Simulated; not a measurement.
# Magnetic starts on YbAs

Several magnetic starts are tried on YbAs.

Program: an electronic-structure code. Level of theory: PBEsol with U = 4.8 eV on Yb f; plane waves, collinear spin, no spin–orbit coupling. Results are calculated unless marked as measured.

## (1) Starting point

The structure is cubic, space group Fm-3m (No. 225). Conventional cell: a = 5.698 Å, b = 5.698 Å, c = 5.698 Å, α = 90.00°, β = 90.00°, γ = 90.00°. Nearest to Yb lie 6 As at 2.85 Å. Nearest to As lie 6 Yb at 2.85 Å. Farther neighbours are not listed.

Open 4f shells have many stationary orbital fillings and no spin–orbit coupling acts here, so energy differences of a few meV can stem from the filling and not from the order.

## (2) A first run with parallel moments

One run in the crystal's own cell, under PBEsol with U = 4.8 eV on Yb f, shows which elements keep a moment. Transition or f elements with 0.3 μB or more enter the spin model; moments induced on other atoms do not.

File input.yaml:

```yaml
crystal:
  lattice:
    - [0.0, 2.849, 2.849]
    - [2.849, 0.0, 2.849]
    - [2.849, 2.849, 0.0]
  atoms:
    - { symbol: Yb, position: [0.0, 0.0, 0.0], spin: 1.0 }
    - { symbol: As, position: [0.5, 0.5, 0.5] }
magnetization:
  spin_polarized: true
kpoints:
  mp_grid: { grid: [12, 12, 12] }
hamiltonian:
  xc: pbesol
  hubbard: { sites: [{ species: Yb, l: f, u_eff: 4.8 }] }
scf:
  occupations: { method: fermi_dirac, width: 0.1 }
output:
  eigenvalues: true
```

Command:

```sh
> dft run input.yaml --threads 2 --pin off --max-ram 5120MiB --backend cpu --events-out ev --progress --plain --runs-dir out
```

Numbers of over 12 decimals in the logs are rounded to 6 here.

What it wrote:

```text
Yb: projections on atomic orbitals take those of the free atom [Kr 4d10] 4f14 5s2 5p6 5d0 6s2, of charge +0.00 (hamiltonian.pseudopotentials.projection_atoms); the dataset's partial waves leave at most 1.5e-4 of an orbital's norm unspanned inside its sphere
As: projections on atomic orbitals take those of the free atom [Ar] 3d10 4s2 4p3, of charge +0.00 (hamiltonian.pseudopotentials.projection_atoms); the dataset's partial waves leave at most 1.7e-6 of an orbital's norm unspanned inside its sphere
Engine: dft, aarch64-unknown-linux-gnu
Pseudopotentials: kind: paw
Pseudopotential: Yb, paw, valence charge 24, recommended cutoff 420 eV (normal), Yb.paw
Pseudopotential: As, paw, valence charge 15, recommended cutoff 420 eV (normal), As.paw
Functional definition: PBEsol
  exchange = pbesol_x
  correlation = pbesol_c
Crystal: 2 atoms, lattice volume = 46.250 Å³
Basis set: ecut = 420 eV, 893 PW (Γ)
Bands: 26, of which v1, the nominal top of the filled ones, is band 20 counted from 1 (19 counted from 0)
Symmetry: 48 space group operations
Space group: Fm-3m (ITA 225), of the structure as read, at distance tolerance 3.6e-5 Å
Magnetic group: BNS 225.116 (UNI 1618), of the structure as read, at distance tolerance 3.6e-5 Å
k-points: 72 of 1728
Non-local potential: Yb, projectors of the file, l = 0: 3, l = 1: 2, l = 2: 2, l = 3: 3
Non-local potential: As, projectors of the file, l = 0: 2, l = 1: 2, l = 2: 3, l = 3: 1
PAW form: soft (Blöchl's): semilocal exchange-correlation on the pseudo side does not see the compensation charge
PAW frozen core: Yb, regenerated for the run's functional, and the local potential with it (the file was generated under x = pbe(κ = 0.804, μ = 0.219515), c = pbe(β = 0.066725))
PAW frozen core: As, regenerated for the run's functional, and the local potential with it (the file was generated under x = pbe(κ = 0.804, μ = 0.219515), c = pbe(β = 0.066725))
PAW one-centre angular grid: Yb, 590 points (default); XC on 64 Gauss nodes
PAW one-centre angular grid: As, 590 points (default); XC on 64 Gauss nodes
Initial density: superposition of atomic densities (chi_scale 0.1, normalization cell)
Initial wavefunctions: pseudopotential atomic-orbital guess
Functional: x = pbesol(κ = 0.804, μ = 0.123457), c = pbesol(β = 0.046)
iter 1 solved again at ethr=1.49e-3 eV; its pass at ethr=3.10e-3 eV (dr2=5.80e-1 eV) is discarded
SCF iter   1: F=—  HF=-18490.938071 eV  |F-HF|=—  |Δ(HF+E_count)|=         —  Δρ=4.99e-2 (↑4.99e-2 ↓2.98e-2)  dr2=3.21e0  dr2_m=5.21e-2  M=0.837 μB ∫|m|=0.837 μB  β_m=0.30  ethr=1.49e-3  ⟨swp⟩=1.1  Hψ=20970  notcnv=0
[...]
SCF iter   7: F=—  HF=-18491.116972 eV  |F-HF|=—  |Δ(HF+E_count)|=   1.09e-5  Δρ=4.09e-5 (↑3.89e-5 ↓4.09e-5)  dr2=2.11e-6  dr2_m=6.94e-10  M=-0.000 μB ∫|m|=0.000 μB  β_m=0.69  ethr=1.15e-7  ⟨swp⟩=2.2  Hψ=5633  notcnv=0
SCF iter   8: F=—  HF=-18491.116971 eV  |F-HF|=—  |Δ(HF+E_count)|=   9.73e-7  Δρ=9.28e-6 (↑8.06e-6 ↓9.28e-6)  dr2=1.15e-7  dr2_m=3.23e-10  M=-0.000 μB ∫|m|=0.000 μB  β_m=0.77  ethr=5.42e-9  ⟨swp⟩=2.1  Hψ=6276  notcnv=0
SCF iter   9: F=—  HF=-18491.116971 eV  |F-HF|=—  |Δ(HF+E_count)|=   6.07e-8  Δρ=1.21e-5 (↑1.21e-5 ↓1.14e-5)  dr2=2.56e-7  dr2_m=9.28e-11  M=-0.000 μB ∫|m|=0.000 μB  β_m=0.77  ethr=2.56e-10  ⟨swp⟩=7.3  Hψ=14501  notcnv=0
SCF iter  10: F=-18491.116971 eV  HF=-18491.116971 eV  |F-HF|=8.88e-10  |Δ(HF+E_count)|=   1.85e-8  Δρ=1.15e-6 (↑9.41e-7 ↓1.15e-6)  dr2=1.64e-9  dr2_m=1.50e-11  M=-0.000 μB ∫|m|=0.000 μB  ethr=2.56e-10  ⟨swp⟩=1.1  Hψ=9364  notcnv=0
SCF 1 converged in 10 iterations: F = -18491.116971 eV  dr2 = 1.64e-9
[...]
SCF converged after 28 iterations (18 of them in the search for the orbital order of the open f shells)
Stability not told: one more pass did not bear out a value that the check read (along that value's direction the trial steps together read 4.9e-1, that pass 5.5e-1); the value that it reports is 4.9e-1: no lower mode is shown, and none is ruled out
Magnetization: -0.0000 μB (19.5000 up, 19.5000 down)
Absolute magnetization: 0.0000 μB (∫|ρ↑−ρ↓|, with the PAW one-centre terms)
Spin contamination: 0.0000 ħ² per cell (⟨S²⟩ above its minimum at these occupations)
Per-site moments (μB) at R_I (Å): [(-2.125091647916882e-6, 1.1752125), (-1.5444972788325845e-6, 1.1752125)]
Free energy (F): -18491.116971 eV
Harris-Foulkes:  -18491.116971 eV  (|F-HF|=8.88e-10)
Internal energy: -18491.050347 eV  (E = F + TS)
E sigma→0 (E₀):  -18491.083659 eV
Entropy (-TS):   -0.066624 eV (-33.312 meV/atom)
Fermi energy:    11.908925 eV
--- Per-component energies (eV) ---
  E_band       = -148.766996
  E_kinetic    = 465.433040
  E_local      = -7348.506020  (includes V_loc(G=0)·N_el)
  E_nonlocal   = -118.061373
  E_hartree    = 3411.086226
  E_xc         = -243.958550
  E_vxc        = -286.266051  (∫ρ·V_xc dr)
  E_hubbard    = 0.563594  (on-site DFT+U / exact-exchange correction)
  E_vhub       = -31.895675  (the Hubbard potential's part of the band-sum identity)
  E_paw        = -9027.866855  (= ΣΔE_a)
  E_vpaw       = 348.353782  (= ΣTr[D̂ρ^β])
  E_aug_tail   = 0.000010  (compensation charges beyond the density's cutoff)
  E_ewald      = -5631.836041
  E_core_change = 2.095623  (= ΣΔE_core)
  E_smearing   = -0.066624  (= −TS)
  E_closure    = -0.000000  (closes the sum)
  Σ components = -18491.116971   (vs F -18491.116971, Δ=0.00e0)
--- Band table (eV; the first three rows and the last of 144) ---
  k-point 0 ↑: bands = [... 16 lower, 10.9963, 13.6334, 13.6334, 13.6334, 15.2071, 15.2071, 15.2071, 16.3265, ... 2 higher]
  k-point 1 ↑: bands = [... 16 lower, 10.9965, 12.9313, 13.2826, 13.2826, 15.3766, 15.3918, 15.3918, 16.7565, ... 2 higher]
  k-point 2 ↑: bands = [... 16 lower, 10.9971, 11.9027, 12.6432, 12.6432, 15.4820, 15.7950, 15.7950, 17.7674, ... 2 higher]
  k-point 71 ↓: bands = [... 16 lower, 11.0142, 11.0142, 11.0413, 11.2459, 16.6339, 16.6339, 17.2337, 19.5106, ... 2 higher]
Occupation matrices written to <dir>
```

It took 96 s on 2 threads of Arm Neoverse V1, shared host; peak memory 0.57 GiB.

Reading the cycles: dr2 is the Hartree energy of the density residual (eV), the measure of convergence; HF is the Harris–Foulkes estimate of the energy, which meets the free energy F at convergence.

No atom keeps a moment above 0.05 μB.

The run ends non-magnetic; no element reaches 0.3 μB.

## (3) Parallel start

The parallel start is run again with a narrower occupation width, which is kinder to small moments.

input.yaml, as its differences from that of step 2:

```diff
@@ -16,3 +16,3 @@
 scf:
-  occupations: { method: fermi_dirac, width: 0.1 }
+  occupations: { method: fermi_dirac, width: 0.08 }
 output:
```

What it wrote:

```text
[...]
Crystal: 2 atoms, lattice volume = 46.250 Å³
Basis set: ecut = 420 eV, 893 PW (Γ)
Bands: 26, of which v1, the nominal top of the filled ones, is band 20 counted from 1 (19 counted from 0)
[... 1 set-up line left out ...]
[...]
k-points: 72 of 1728
[...]
SCF iter   8: F=-18491.104995 eV  HF=-18491.104995 eV  |F-HF|=1.75e-10  |Δ(HF+E_count)|=   4.37e-7  Δρ=4.98e-6 (↑4.90e-6 ↓4.98e-6)  dr2=5.49e-8  dr2_m=4.03e-12  M=-0.000 μB ∫|m|=0.000 μB  ethr=2.56e-10  ⟨swp⟩=6.4  Hψ=17826  notcnv=0
SCF 1 converged in 8 iterations: F = -18491.104995 eV  dr2 = 5.49e-8
[...]
SCF converged after 26 iterations (18 of them in the search for the orbital order of the open f shells)
[...]
Magnetization: -0.0000 μB (19.5000 up, 19.5000 down)
Absolute magnetization: 0.0000 μB (∫|ρ↑−ρ↓|, with the PAW one-centre terms)
[...]
Per-site moments (μB) at R_I (Å): [(-6.133586326379864e-7, 1.1752125), (-1.0321131131732958e-6, 1.1752125)]
Free energy (F): -18491.104995 eV
[...]
Internal energy: -18491.062347 eV  (E = F + TS)
E sigma→0 (E₀):  -18491.083671 eV
Entropy (-TS):   -0.042649 eV (-21.324 meV/atom)
Fermi energy:    11.902300 eV
[...]
--- Band table (eV; the first three rows and the last of 144) ---
  k-point 0 ↑: bands = [... 16 lower, 11.0030, 13.6336, 13.6336, 13.6336, 15.2082, 15.2082, 15.2082, 16.3278, ... 2 higher]
  k-point 1 ↑: bands = [... 16 lower, 11.0032, 12.9322, 13.2831, 13.2831, 15.3775, 15.3929, 15.3929, 16.7577, ... 2 higher]
  k-point 2 ↑: bands = [... 16 lower, 11.0038, 11.9058, 12.6441, 12.6441, 15.4827, 15.7962, 15.7962, 17.7684, ... 2 higher]
  k-point 71 ↓: bands = [... 16 lower, 11.0220, 11.0220, 11.0495, 11.2511, 16.6347, 16.6347, 17.2348, 19.5131, ... 2 higher]
Occupation matrices written to <dir>
```

Run time: 91 s. Hardware: 2 threads; peak memory 0.58 GiB; 2.9 min of CPU time.

No atom keeps a moment above 0.05 μB.

The run ends non-magnetic.

## (4) Compensated q=(0,0,1/2) +− start

Some crystals lose a parallel moment but keep an opposed one, so this pattern is tried.

input.yaml, the sections that differ from step 3:

```yaml
crystal:
  lattice:
    - [0.0, 2.849, 2.849]
    - [2.849, 0.0, 2.849]
    - [5.698, 5.698, 0.0]
  atoms:
    - { symbol: Yb, position: [0.0, 0.0, 0.0], spin: 1.0 }
    - { symbol: Yb, position: [0.0, 0.0, 0.5], spin: -1.0 }
    - { symbol: As, position: [0.5, 0.5, 0.25] }
    - { symbol: As, position: [0.5, 0.5, 0.75] }
kpoints:
  mp_grid: { grid: [12, 12, 6] }
output:
  eigenvalues: true
  write_density: true
  write_potential: true
  elf: true
  volumetric_format: npy
# magnetization, hamiltonian, scf: as in step 3
```

What it wrote:

```text
Yb: projections on atomic orbitals take those of the free atom [Kr 4d10] 4f14 5s2 5p6 5d0 6s2, of charge +0.00 (hamiltonian.pseudopotentials.projection_atoms); the dataset's partial waves leave at most 1.5e-4 of an orbital's norm unspanned inside its sphere
As: projections on atomic orbitals take those of the free atom [Ar] 3d10 4s2 4p3, of charge +0.00 (hamiltonian.pseudopotentials.projection_atoms); the dataset's partial waves leave at most 1.7e-6 of an orbital's norm unspanned inside its sphere
[... 2 set-up lines left out ...]
[...]
SCF iter   9: F=—  HF=-36981.675358 eV  |F-HF|=—  |Δ(HF+E_count)|=   3.50e-2  Δρ=7.24e-4 (↑6.48e-4 ↓7.24e-4)  dr2=7.68e-4  dr2_m=1.88e-4  M=0.000 μB ∫|m|=1.656 μB  β_m=0.74  ethr=1.77e-5  ⟨swp⟩=2.8  Hψ=21321  notcnv=0  defer=1
SCF iter  10: F=—  HF=-36981.719882 eV  |F-HF|=—  |Δ(HF+E_count)|=   4.45e-2  Δρ=2.61e-3 (↑2.61e-3 ↓2.59e-3)  dr2=1.14e-2  dr2_m=3.05e-3  M=0.000 μB ∫|m|=1.614 μB  β_m=0.74  ethr=9.85e-7  ⟨swp⟩=3.0  Hψ=21797  notcnv=0
SCF iter  11: F=—  HF=-36981.704809 eV  |F-HF|=—  |Δ(HF+E_count)|=   1.51e-2  Δρ=5.64e-4 (↑5.64e-4 ↓5.35e-4)  dr2=4.63e-4  dr2_m=1.60e-4  M=0.000 μB ∫|m|=1.628 μB  β_m=0.74  ethr=9.85e-7  ⟨swp⟩=3.0  Hψ=18883  notcnv=0
```

Wall time 8.6 min (2 threads); peak memory 0.99 GiB.

The run was stopped unfinished when the time set aside for it ran out, so what it printed is not taken as a result.

## (5) Compensated q=(0,1/2,1/2) +− start

Some crystals lose a parallel moment but keep an opposed one, so this pattern is tried.

input.yaml, the sections that differ from step 4:

```yaml
crystal:
  lattice:
    - [0.0, 2.849, 2.849]
    - [5.698, 0.0, 5.698]
    - [5.698, 2.849, 2.849]
  atoms:
    - { symbol: Yb, position: [0.0, 0.0, 0.0], spin: 1.0 }
    - { symbol: Yb, position: [0.0, 0.5, 0.0], spin: -1.0 }
    - { symbol: As, position: [0.5, 0.0, 0.5] }
    - { symbol: As, position: [0.5, 0.5, 0.5] }
kpoints:
  mp_grid: { grid: [12, 12, 12] }
output:
  eigenvalues: true
# magnetization, hamiltonian, scf: as in step 4
```

What it wrote:

```text
Yb: projections on atomic orbitals take those of the free atom [Kr 4d10] 4f14 5s2 5p6 5d0 6s2, of charge +0.00 (hamiltonian.pseudopotentials.projection_atoms); the dataset's partial waves leave at most 1.5e-4 of an orbital's norm unspanned inside its sphere
As: projections on atomic orbitals take those of the free atom [Ar] 3d10 4s2 4p3, of charge +0.00 (hamiltonian.pseudopotentials.projection_atoms); the dataset's partial waves leave at most 1.7e-6 of an orbital's norm unspanned inside its sphere
[... 2 set-up lines left out ...]
[...]
SCF iter   8: F=—  HF=-36981.626474 eV  |F-HF|=—  |Δ(HF+E_count)|=   1.14e-1  Δρ=1.25e-3 (↑1.25e-3 ↓1.03e-3)  dr2=1.39e-3  dr2_m=4.96e-4  M=0.006 μB ∫|m|=1.698 μB  β_m=0.94  ethr=2.62e-5  ⟨swp⟩=2.7  Hψ=44197  notcnv=0  defer=1
SCF iter   9: F=—  HF=-36981.696572 eV  |F-HF|=—  |Δ(HF+E_count)|=   7.01e-2  Δρ=1.26e-3 (↑8.59e-4 ↓1.26e-3)  dr2=2.36e-3  dr2_m=4.92e-4  M=0.004 μB ∫|m|=1.634 μB  β_m=0.94  ethr=1.78e-6  ⟨swp⟩=3.0  Hψ=41840  notcnv=0
SCF iter  10: F=—  HF=-36981.702672 eV  |F-HF|=—  |Δ(HF+E_count)|=   6.10e-3  Δρ=8.62e-4 (↑3.86e-4 ↓8.62e-4)  dr2=9.06e-4  dr2_m=1.71e-4  M=0.002 μB ∫|m|=1.629 μB  β_m=0.97  ethr=1.78e-6  ⟨swp⟩=2.0  Hψ=34794  notcnv=0
```

Wall time 7.5 min (2 threads); peak memory 1.6 GiB.

The run was stopped unfinished when the time set aside for it ran out, so what it printed is not taken as a result.

## (6) Summary of results

```
start “parallel +” : non-magnetic
```

In words: YbAs keeps no moment at this level from any start that finished. Open 4f shells have many stationary orbital fillings and no spin–orbit coupling acts here, so energy differences of a few meV can stem from the filling and not from the order.

[Logs and program files are shortened in this print: banners, set-up blocks, solver, clock and traceback lines can be left out without a mark of their own.]

[Logs are printed without paths, hosts, clocks, repeated set-up lines and the standing remarks that a program may print on its own settings, such as how far it seeks lower states.]

[Hosts, paths, dates, database ids (printed as entryN), source tags and the programs' standing remarks are cut or masked in the printed files.]

[Where a cell is said to come from a database of computed structures, the database is the Materials Project.]
